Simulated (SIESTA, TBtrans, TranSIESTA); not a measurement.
## Transport through point contact of two Ag(111) tips, apexes (Ag and Ag) 2.93 Å apart as built, 3 x 3 cell (relaxed at zero bias, lead layers held)

The experiment to be met: in break junctions of the monovalent metals, Ag among them, the last plateau before tunnelling lies close to 1 G0 and is taken as a one-atom contact (Quantum properties of atomic-sized conductors (review, 2002), arXiv cond-mat/0208239). A study of how the conductance of point contact of two Ag(111) tips, apexes (Ag and Ag) 2.93 Å apart as built, 3 x 3 cell (relaxed at zero bias, lead layers held) changes with the level of theory. The current runs along the third cell vector; the first and last atoms are layers of the leads.

Program: SIESTA 5.4.2, TBtrans 5.4.2 and TranSIESTA 5.4.2. Level of theory: PBE, numerical atomic orbitals (SZP), PseudoDojo norm-conserving files converted to PSML; other levels are named step by step, in the first sound run; inputs show where later runs differ. Results are calculated unless marked as measured.

**1. The structure**

The cell holds 71 atoms: 71 Ag. Cell: a = 8.803 Å, b = 8.803 Å, c = 26.650 Å, α = 90.0°, β = 90.0°, γ = 60.0°. Regions: left electrode layer, 27 atoms (27 Ag); scattering region, 17 atoms (17 Ag); right electrode layer, 27 atoms (27 Ag). The structure's axis is c.

**2. Relaxing the channel**

Contact distances set the coupling to the leads, so they are relaxed before any transport step; the lead layers are held so that they stay copies of the electrode cell.

RELAX.fdf reads:

```
SystemLabel RELAX
NumberOfAtoms 71
NumberOfSpecies 1
%block ChemicalSpeciesLabel
  1 47 Ag
%endblock ChemicalSpeciesLabel
LatticeConstant 1.0 Ang
%block LatticeVectors
  8.803479 0.000000 0.000000
  4.401740 7.624037 0.000000
  0.000000 0.000000 26.650436
%endblock LatticeVectors
AtomicCoordinatesFormat Ang
%block AtomicCoordinatesAndAtomicSpecies
  0.000000 0.000000 1.198002 1
  1.467247 2.541346 1.198002 1
  2.934493 5.082691 1.198002 1
  2.934493 0.000000 1.198002 1
  4.401740 2.541346 1.198002 1
  5.868986 5.082691 1.198002 1
  5.868986 0.000000 1.198002 1
  7.336233 2.541346 1.198002 1
  8.803479 5.082691 1.198002 1
  1.467247 0.847115 3.594005 1
  2.934493 3.388461 3.594005 1
  4.401740 5.929806 3.594005 1
  4.401740 0.847115 3.594005 1
  5.868986 3.388461 3.594005 1
  7.336233 5.929806 3.594005 1
  7.336233 0.847115 3.594005 1
  8.803479 3.388461 3.594005 1
  10.270726 5.929806 3.594005 1
  2.934493 1.694230 5.990009 1
  4.401740 4.235576 5.990009 1
  5.868986 6.776922 5.990009 1
  5.868986 1.694230 5.990009 1
  7.336233 4.235576 5.990009 1
  8.803479 6.776922 5.990009 1
  8.803479 1.694230 5.990009 1
  10.270726 4.235576 5.990009 1
  11.737973 6.776922 5.990009 1
  4.401740 2.541346 8.386013 1
  7.336233 2.541346 8.386013 1
  5.868986 5.082691 8.386013 1
  5.868986 3.388461 10.662216 1
  5.868986 3.388461 13.592216 1
  4.401740 2.541346 15.868420 1
  7.336233 2.541346 15.868420 1
  5.868986 5.082691 15.868420 1
  2.934493 1.694230 18.264423 1
  4.401740 4.235576 18.264423 1
  5.868986 6.776922 18.264423 1
  5.868986 1.694230 18.264423 1
  7.336233 4.235576 18.264423 1
  8.803479 6.776922 18.264423 1
  8.803479 1.694230 18.264423 1
  10.270726 4.235576 18.264423 1
  11.737973 6.776922 18.264423 1
  0.000000 0.000000 20.660427 1
  1.467247 2.541346 20.660427 1
  2.934493 5.082691 20.660427 1
  2.934493 0.000000 20.660427 1
  4.401740 2.541346 20.660427 1
  5.868986 5.082691 20.660427 1
  5.868986 0.000000 20.660427 1
  7.336233 2.541346 20.660427 1
  8.803479 5.082691 20.660427 1
  1.467247 0.847115 23.056430 1
  2.934493 3.388461 23.056430 1
  4.401740 5.929806 23.056430 1
  4.401740 0.847115 23.056430 1
  5.868986 3.388461 23.056430 1
  7.336233 5.929806 23.056430 1
  7.336233 0.847115 23.056430 1
  8.803479 3.388461 23.056430 1
  10.270726 5.929806 23.056430 1
  2.934493 1.694230 25.452434 1
  4.401740 4.235576 25.452434 1
  5.868986 6.776922 25.452434 1
  5.868986 1.694230 25.452434 1
  7.336233 4.235576 25.452434 1
  8.803479 6.776922 25.452434 1
  8.803479 1.694230 25.452434 1
  10.270726 4.235576 25.452434 1
  11.737973 6.776922 25.452434 1
%endblock AtomicCoordinatesAndAtomicSpecies
XC.Functional GGA
XC.Authors PBE
PAO.BasisSize SZP
PAO.EnergyShift 0.01 Ry
PAO.SplitNorm 0.15
Mesh.Cutoff 300 Ry
ElectronicTemperature 800 K
Spin non-polarized
MaxSCFIterations 70
SCF.MustConverge true
SCF.DM.Tolerance 0.0002
SCF.H.Tolerance 0.002 eV
SCF.Mixer.Method Pulay
SCF.Mixer.Weight 0.05
SCF.Mixer.History 10
WriteMullikenPop 1
%block kgrid.MonkhorstPack
  4 0 0 0.0
  0 4 0 0.0
  0 0 2 0.0
%endblock kgrid.MonkhorstPack
MD.TypeOfRun Broyden
MD.Steps 30
MD.MaxForceTol 0.05 eV/Ang
MD.MaxDispl 0.15 Ang
Geometry.Must.Converge false
WriteForces true
WriteMDXmol true
%block Geometry.Constraints
  atom [1 -- 27]
  atom [36 -- 71]
%endblock Geometry.Constraints
```

Launch:

```console
> OMP_NUM_THREADS=1 mpirun -n 8 siesta RELAX.fdf > relax.out
```

The log of the run:

```text
[set-up: chosen lines alone; mixer, timer, moment and ruler lines and repeats of a warning are left out throughout]
                           *  WELCOME TO SIESTA  *
reinit: Reading from file RELAX.fdf
reinit: System Label: RELAX
Semicore shell(s) with  8 electrons included in the valence for Ag
%block PAO.Basis                 # Define Basis set
# WARNING: This information might be incomplete!
Ag                    5                    # Species label, number of l-shells
 n=4   0   1                         # n, l, Nzeta
   2.481
   1.000
 n=5   0   1                         # n, l, Nzeta
   6.899
   1.000
 n=4   1   1                         # n, l, Nzeta
   2.799
   1.000
 n=5   1   1                         # n, l, Nzeta
   6.899
   1.000
 n=4   2   1                         # n, l, Nzeta
   4.369
   1.000
%endblock PAO.Basis
siesta: System type = bulk
initatomlists: Number of atoms, orbitals, and projectors:     71   923  1278
redata: Spin configuration                          = none
redata: Mesh Cutoff                                 =   300.0000 Ry
redata: Max. number of SCF Iter                     =       70
Total number of electrons:  1349.000000
siesta: k-grid: Number of k-points = 23
  [ 1 -- 27 ]
  [ 36 -- 71 ]
                        Begin Broyden opt. move =      0
Attempting to read DM from file... Failed...
InitMesh: MESH = 80 x 80 x 288 = 1843200
InitMesh: Mesh cutoff (required, used) =   300.000   304.307 Ry
[...]
iscf     Eharris(eV)        E_KS(eV)     FreeEng(eV)     dDmax    Ef(eV) dHmax(eV)
   scf:    1  -298600.916244  -299128.635994  -299129.034174  0.672276 -0.528938 36.930502
   scf:    2  -298715.919046  -299145.121320  -299145.507351  0.171870 -1.118348 39.978528
   scf:    3  -299289.218969  -299287.135235  -299287.576371  0.141990 -1.088086 10.670080
   scf:    4  -299380.669755  -299338.737532  -299339.117599  0.074889 -1.690208 10.197554
   scf:    5  -299364.087409  -299352.649209  -299353.006509  0.024878 -1.861355  7.228855
   scf:    6  -299391.432586  -299380.824202  -299381.129010  0.118785 -2.613440  3.922595
   scf:    7  -299382.535316  -299381.831443  -299382.138316  0.006010 -2.572903  1.996495
   scf:    8  -299380.868290  -299382.126413  -299382.435432  0.015572 -2.542425  2.136637
   scf:    9  -299382.298850  -299382.593190  -299382.898063  0.009623 -2.547855  0.630833
   scf:   10  -299382.606144  -299382.599755  -299382.904694  0.000270 -2.547258  0.589135
   scf:   11  -299382.576355  -299382.598958  -299382.905021  0.007923 -2.556455  0.861947
   scf:   12  -299382.593737  -299382.658906  -299382.967145  0.003754 -2.538346  0.338036
[... 98 or more further cycles, with the geometry moves between them ...]
   scf:    6  -299383.293677  -299383.293682  -299383.599049  0.000068 -2.557920  0.002372
   scf:    7  -299383.293683  -299383.293683  -299383.599050  0.000034 -2.557907  0.001696
SCF Convergence by DM+H criterion
max |DM_out - DM_in|         :     0.0000341447
max |H_out - H_in|      (eV) :     0.0016962732
SCF cycle converged after 7 iterations
[...]
siesta: E_KS(eV) =          -299383.2937
[...]
Max    0.114774    constrained
[...]
[... cut ...]
[...]
outcoor: Relaxed atomic coordinates (Ang):
[...]
siesta: Final energy (eV):
siesta:  Band Struct. =  -43442.360455
siesta:       Kinetic =  102064.202018
siesta:       Hartree =  488343.126936
siesta:         Edftu =       0.000000
siesta:       Eso     =       0.000000
siesta:    Ext. field =       0.000000
siesta:         Exch. =  -42243.025451
siesta:         Corr. =   -2436.552570
siesta:     Bulk bias =       0.000000
siesta:   Exch.-corr. =  -44679.578021
siesta:  Ion-electron =-1084819.342060
siesta:       Ion-ion =  239708.293629
siesta:       Ekinion =       0.000000
siesta: D3 dispersion =       0.000000
siesta:         Total = -299383.297499
siesta:         Fermi =      -2.558292
[...]
WARNING: BASIS_ENTHALPY and BASIS_HARRIS_ENTHALPY files are deprecated. They will be removed in future releases.
[...]
Job completed
Job completed
```

Wall time 1.6 h (8 MPI ranks of Arm Neoverse N1, shared host); peak memory 2 GiB.

Step by step:

| step | energy less that of the first step (eV) |
| --- | --- |
| 1 | 0.0000 |
| 3 | -0.3980 |
| 4 | 1.6877 |
| 6 | 0.0230 |
| 7 | -0.0172 |
| 9 | -0.2200 |
| 10 | -0.4932 |
| 12 | -0.6041 |
| 13 | -0.6257 |
| 15 | -0.6227 |

The atoms that moved most (Å):

| atom | dx | dy | dz | length |
| --- | --- | --- | --- | --- |
| Ag28 | 0.067 | 0.039 | -0.182 | 0.198 |
| Ag30 | 0.001 | -0.078 | -0.181 | 0.198 |
| Ag29 | -0.067 | 0.039 | -0.181 | 0.198 |
| Ag34 | -0.074 | 0.038 | 0.177 | 0.195 |
| Ag35 | -0.004 | -0.083 | 0.177 | 0.195 |
| Ag33 | 0.066 | 0.038 | 0.177 | 0.193 |
| Ag31 | 0.000 | 0.000 | -0.176 | 0.176 |
| Ag32 | -0.002 | -0.001 | 0.163 | 0.163 |

This step gave:

```
free energy                            : -299383.6026 eV
Fermi energy                           : -2.558 eV
orbitals                               : 923
largest force component on a free atom : 0.03885 eV/Å
geometry steps                         : 16
```

The path lists 10 of the run's 16 geometries, picked evenly, with step numbers rebuilt afterwards that can be off by one. From the first geometry to the last the energy changes by -0.626 eV.

**3. Bulk run of the lead**

This step: PBE, numerical atomic orbitals (SZP), PseudoDojo norm-conserving files converted to PSML; periodic bulk run (SIESTA 5.4.2).

System of this step: principal layer of the lead. The cell holds 27 atoms: 27 Ag. Its edges and angles: a = 8.803 Å, b = 8.803 Å, c = 7.188 Å, α = 90.0°, β = 90.0°, γ = 60.0°. The structure's axis is c.

First the electrode alone: a periodic run of one principal layer, saved for the self-energies. Its Fermi level is the reference for all that follows.

ELEC.fdf reads:

```
SystemLabel ELEC
NumberOfAtoms 27
NumberOfSpecies 1
%block ChemicalSpeciesLabel
  1 47 Ag
%endblock ChemicalSpeciesLabel
LatticeConstant 1.0 Ang
%block LatticeVectors
  8.803479 0.000000 0.000000
  4.401740 7.624037 0.000000
  0.000000 0.000000 7.188011
%endblock LatticeVectors
AtomicCoordinatesFormat Ang
%block AtomicCoordinatesAndAtomicSpecies
  0.000000 0.000000 1.198002 1
  1.467247 2.541346 1.198002 1
  2.934493 5.082691 1.198002 1
  2.934493 0.000000 1.198002 1
  4.401740 2.541346 1.198002 1
  5.868986 5.082691 1.198002 1
  5.868986 0.000000 1.198002 1
  7.336233 2.541346 1.198002 1
  8.803479 5.082691 1.198002 1
  1.467247 0.847115 3.594005 1
  2.934493 3.388461 3.594005 1
  4.401740 5.929806 3.594005 1
  4.401740 0.847115 3.594005 1
  5.868986 3.388461 3.594005 1
  7.336233 5.929806 3.594005 1
  7.336233 0.847115 3.594005 1
  8.803479 3.388461 3.594005 1
  10.270726 5.929806 3.594005 1
  2.934493 1.694230 5.990009 1
  4.401740 4.235576 5.990009 1
  5.868986 6.776922 5.990009 1
  5.868986 1.694230 5.990009 1
  7.336233 4.235576 5.990009 1
  8.803479 6.776922 5.990009 1
  8.803479 1.694230 5.990009 1
  10.270726 4.235576 5.990009 1
  11.737973 6.776922 5.990009 1
%endblock AtomicCoordinatesAndAtomicSpecies
XC.Functional GGA
XC.Authors PBE
PAO.BasisSize SZP
PAO.EnergyShift 0.01 Ry
PAO.SplitNorm 0.15
Mesh.Cutoff 300 Ry
ElectronicTemperature 300 K
Spin non-polarized
MaxSCFIterations 200
SCF.MustConverge true
SCF.DM.Tolerance 0.0001
SCF.H.Tolerance 0.001 eV
SCF.Mixer.Method Pulay
SCF.Mixer.Weight 0.05
SCF.Mixer.History 10
WriteMullikenPop 1
%block kgrid.MonkhorstPack
  4 0 0 0.0
  0 4 0 0.0
  0 0 14 0.0
%endblock kgrid.MonkhorstPack
Diag.ParallelOverK true
TS.HS.Save true
TS.DE.Save true
```

Launch:

```console
> OMP_NUM_THREADS=1 mpirun -n 8 siesta ELEC.fdf > periodic.lead.out
```

The log of the run:

```text
[set-up: chosen lines alone; mixer, timer, moment and ruler lines and repeats of a warning are left out throughout]
                           *  WELCOME TO SIESTA  *
reinit: Reading from file ELEC.fdf
reinit: System Label: ELEC
Semicore shell(s) with  8 electrons included in the valence for Ag
%block PAO.Basis                 # Define Basis set
# WARNING: This information might be incomplete!
Ag                    5                    # Species label, number of l-shells
 n=4   0   1                         # n, l, Nzeta
   2.481
   1.000
 n=5   0   1                         # n, l, Nzeta
   6.899
   1.000
 n=4   1   1                         # n, l, Nzeta
   2.799
   1.000
 n=5   1   1                         # n, l, Nzeta
   6.899
   1.000
 n=4   2   1                         # n, l, Nzeta
   4.369
   1.000
%endblock PAO.Basis
siesta: System type = bulk
initatomlists: Number of atoms, orbitals, and projectors:     27   351   486
redata: Spin configuration                          = none
redata: Mesh Cutoff                                 =   300.0000 Ry
redata: Max. number of SCF Iter                     =      200
Total number of electrons:   513.000000
siesta: k-grid: Number of k-points = 124
Attempting to read DM from file... Failed...
InitMesh: MESH = 80 x 80 x 80 = 512000
InitMesh: Mesh cutoff (required, used) =   300.000   304.307 Ry
[...]
iscf     Eharris(eV)        E_KS(eV)     FreeEng(eV)     dDmax    Ef(eV) dHmax(eV)
   scf:    1  -113692.643937  -113805.888425  -113805.920077  0.666515 -0.287893  9.999931
   scf:    2  -113825.047537  -113815.593924  -113815.622586  0.026678 -0.516867  9.024417
   scf:    3  -113879.259070  -113855.737618  -113855.757390  0.182189 -2.064332  0.510703
   scf:    4  -113854.921436  -113855.478559  -113855.498283  0.019765 -2.242193  0.789373
   scf:    5  -113856.031736  -113855.792669  -113855.811730  0.009812 -2.232257  0.246061
   scf:    6  -113855.807377  -113855.810111  -113855.829642  0.005162 -2.178408  0.101061
   scf:    7  -113855.813502  -113855.811843  -113855.831328  0.000315 -2.180951  0.081205
   scf:    8  -113855.812473  -113855.812159  -113855.831635  0.000065 -2.181287  0.077426
   scf:    9  -113855.817288  -113855.815203  -113855.834526  0.001136 -2.189442  0.008638
mix: Pulay -- inversion failed, > SVD [rank/size] 3 / 8
   scf:   10  -113855.815246  -113855.815225  -113855.834544  0.000040 -2.189853  0.006016
   scf:   11  -113855.815249  -113855.815237  -113855.834553  0.000028 -2.190015  0.004384
   scf:   12  -113855.815253  -113855.815245  -113855.834558  0.000022 -2.190132  0.003095
   scf:   13  -113855.815266  -113855.815256  -113855.834562  0.000052 -2.190445  0.000044
SCF Convergence by DM+H criterion
max |DM_out - DM_in|         :     0.0000518810
max |H_out - H_in|      (eV) :     0.0000435714
SCF cycle converged after 13 iterations
[...]
siesta: E_KS(eV) =          -113855.8153
[...]
Max    0.003285    constrained
[...]
siesta: Final energy (eV):
siesta:  Band Struct. =  -16385.983070
siesta:       Kinetic =   38757.754103
siesta:       Hartree =   26692.968816
siesta:         Edftu =       0.000000
siesta:       Eso     =       0.000000
siesta:    Ext. field =       0.000000
siesta:         Exch. =  -16056.502418
siesta:         Corr. =    -929.559359
siesta:     Bulk bias =       0.000000
siesta:   Exch.-corr. =  -16986.061776
siesta:  Ion-electron =  -94321.973259
siesta:       Ion-ion =  -67998.503140
siesta:       Ekinion =       0.000000
siesta: D3 dispersion =       0.000000
siesta:         Total = -113855.815256
siesta:         Fermi =      -2.190445
[...]
WARNING: BASIS_ENTHALPY and BASIS_HARRIS_ENTHALPY files are deprecated. They will be removed in future releases.
[...]
Mulliken Atomic Populations:
Atom #   charge [q] valence [e]  Species
     1     0.000025   18.999975  Ag
     2    -0.000006   19.000006  Ag
     3    -0.000006   19.000006  Ag
     4    -0.000006   19.000006  Ag
     5     0.000007   18.999993  Ag
     6    -0.000006   19.000006  Ag
     7    -0.000006   19.000006  Ag
     8    -0.000006   19.000006  Ag
     9     0.000002   18.999998  Ag
    10    -0.000003   19.000003  Ag
    11    -0.000000   19.000000  Ag
    12    -0.000004   19.000004  Ag
    13    -0.000000   19.000000  Ag
    14    -0.000000   19.000000  Ag
    15     0.000005   18.999995  Ag
    16    -0.000003   19.000003  Ag
    17     0.000005   18.999995  Ag
    18     0.000005   18.999995  Ag
    19     0.000002   18.999998  Ag
    20     0.000002   18.999998  Ag
    21    -0.000001   19.000001  Ag
    22     0.000002   18.999998  Ag
    23    -0.000003   19.000003  Ag
    24    -0.000003   19.000003  Ag
    25    -0.000001   19.000001  Ag
    26    -0.000003   19.000003  Ag
    27    -0.000001   19.000001  Ag
--------------------
 Total     0.000000
[...]
Job completed
Job completed
```

Run time: 87 s. Hardware: 8 MPI ranks; peak memory 1.6 GiB.

This step gave:

```
free energy                                    : -113855.8346 eV
Fermi energy                                   : -2.190 eV
orbitals                                       : 351
largest coupling past the next principal layer : 0 eV
```

SIESTA lists orbital radii in bohr. The longest on the lead's atoms, 6.90 bohr, is 3.65 Å, so two such orbitals overlap up to 7.30 Å; the nearest atoms of layers two apart are 9.73 Å apart. The projectors of the pseudopotentials let the Hamiltonian reach a little farther than the overlap.

The open system couples each principal layer to its neighbours alone. The stored Hamiltonian has no element past the next layer.

(Part 1 of 4 ends here.)

[Logs are printed without paths, hosts, clocks, repeated set-up lines and the standing remarks that a program may print on its own settings, such as how far it seeks lower states.]

[Hosts, paths, dates, database ids (printed as entryN), source tags and the programs' standing remarks are cut or masked in the printed files.]

[The hand estimate by Mott's formula is printed only where it lies within 25 % of the full integral.]
